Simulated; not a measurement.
Two G0W0 runs on B2O3 (Cmc2_1).

```cif
data_structure
_symmetry_space_group_name_H-M 'P 1'
_symmetry_Int_Tables_number 1
_cell_length_a 4.5398
_cell_length_b 4.5398
_cell_length_c 4.1334
_cell_angle_alpha 90.000
_cell_angle_beta 90.000
_cell_angle_gamma 61.149
_cell_volume 74.62
loop_
_atom_site_label
_atom_site_type_symbol
_atom_site_fract_x
_atom_site_fract_y
_atom_site_fract_z
_atom_site_occupancy
B1 B 0.32445 0.00556 0.43221 1
B2 B 0.67555 0.99444 0.93221 1
B3 B 0.00556 0.32445 0.93221 1
B4 B 0.99444 0.67555 0.43221 1
O5 O 0.24512 0.75488 0.49981 1
O6 O 0.75488 0.24512 0.99981 1
O7 O 0.66052 0.92112 0.58159 1
O8 O 0.33948 0.07888 0.08159 1
O9 O 0.92112 0.66052 0.08159 1
O10 O 0.07888 0.33948 0.58159 1
```

The cell and positions are those that the Materials Project relaxed with its own functionals (PBE, PBE+U or r2SCAN), kept fixed.

The first (start LDA, 6×6×6 mesh, 67 empty bands, screening to 54 eV, PAW set soft_1 files; 1 × NVIDIA H100 80GB HBM3 (shared by 6 runs) with 3 threads of AMD EPYC 7R13 (Zen 3), shared host) gave, on its mesh: starting gap 8.39 eV, G0W0 gap 11.08 eV, RPA ε∞ (mean) 2.98, 75 s.

Question: The second changes empty bands from 67 to 190 and screening cutoff (eV) from 54 to 108. What does it give?

It gave: starting gap 8.39 eV, G0W0 gap 11.09 eV, RPA ε∞ (mean) 2.97, 91 s. The G0W0 gap moves by +0.01 eV, +0.00 eV from the start and +0.01 eV from the correction. Σc changes by −0.20 eV at the valence top and −0.20 eV at the conduction bottom, and Σx − Vxc between them by +0.00 eV.

Limits: not at the basis limit.

[Paths, hosts, dates, memory and timing lines, banners, echoed tables and standing remarks are left out of the program output.]

[Logs are printed without paths, hosts, clocks, repeated set-up lines and the standing remarks that a program may print on its own settings, such as how far it seeks lower states.]

[Runs of the session that timed out or met a known fault of the program may be left out.]

[Cells called generated may have been cut or substituted from an entry of the Crystallography Open Database or the Materials Project.]

[Hosts, paths, dates, database ids (printed as entryN), source tags and the programs' standing remarks are cut or masked in the printed files.]
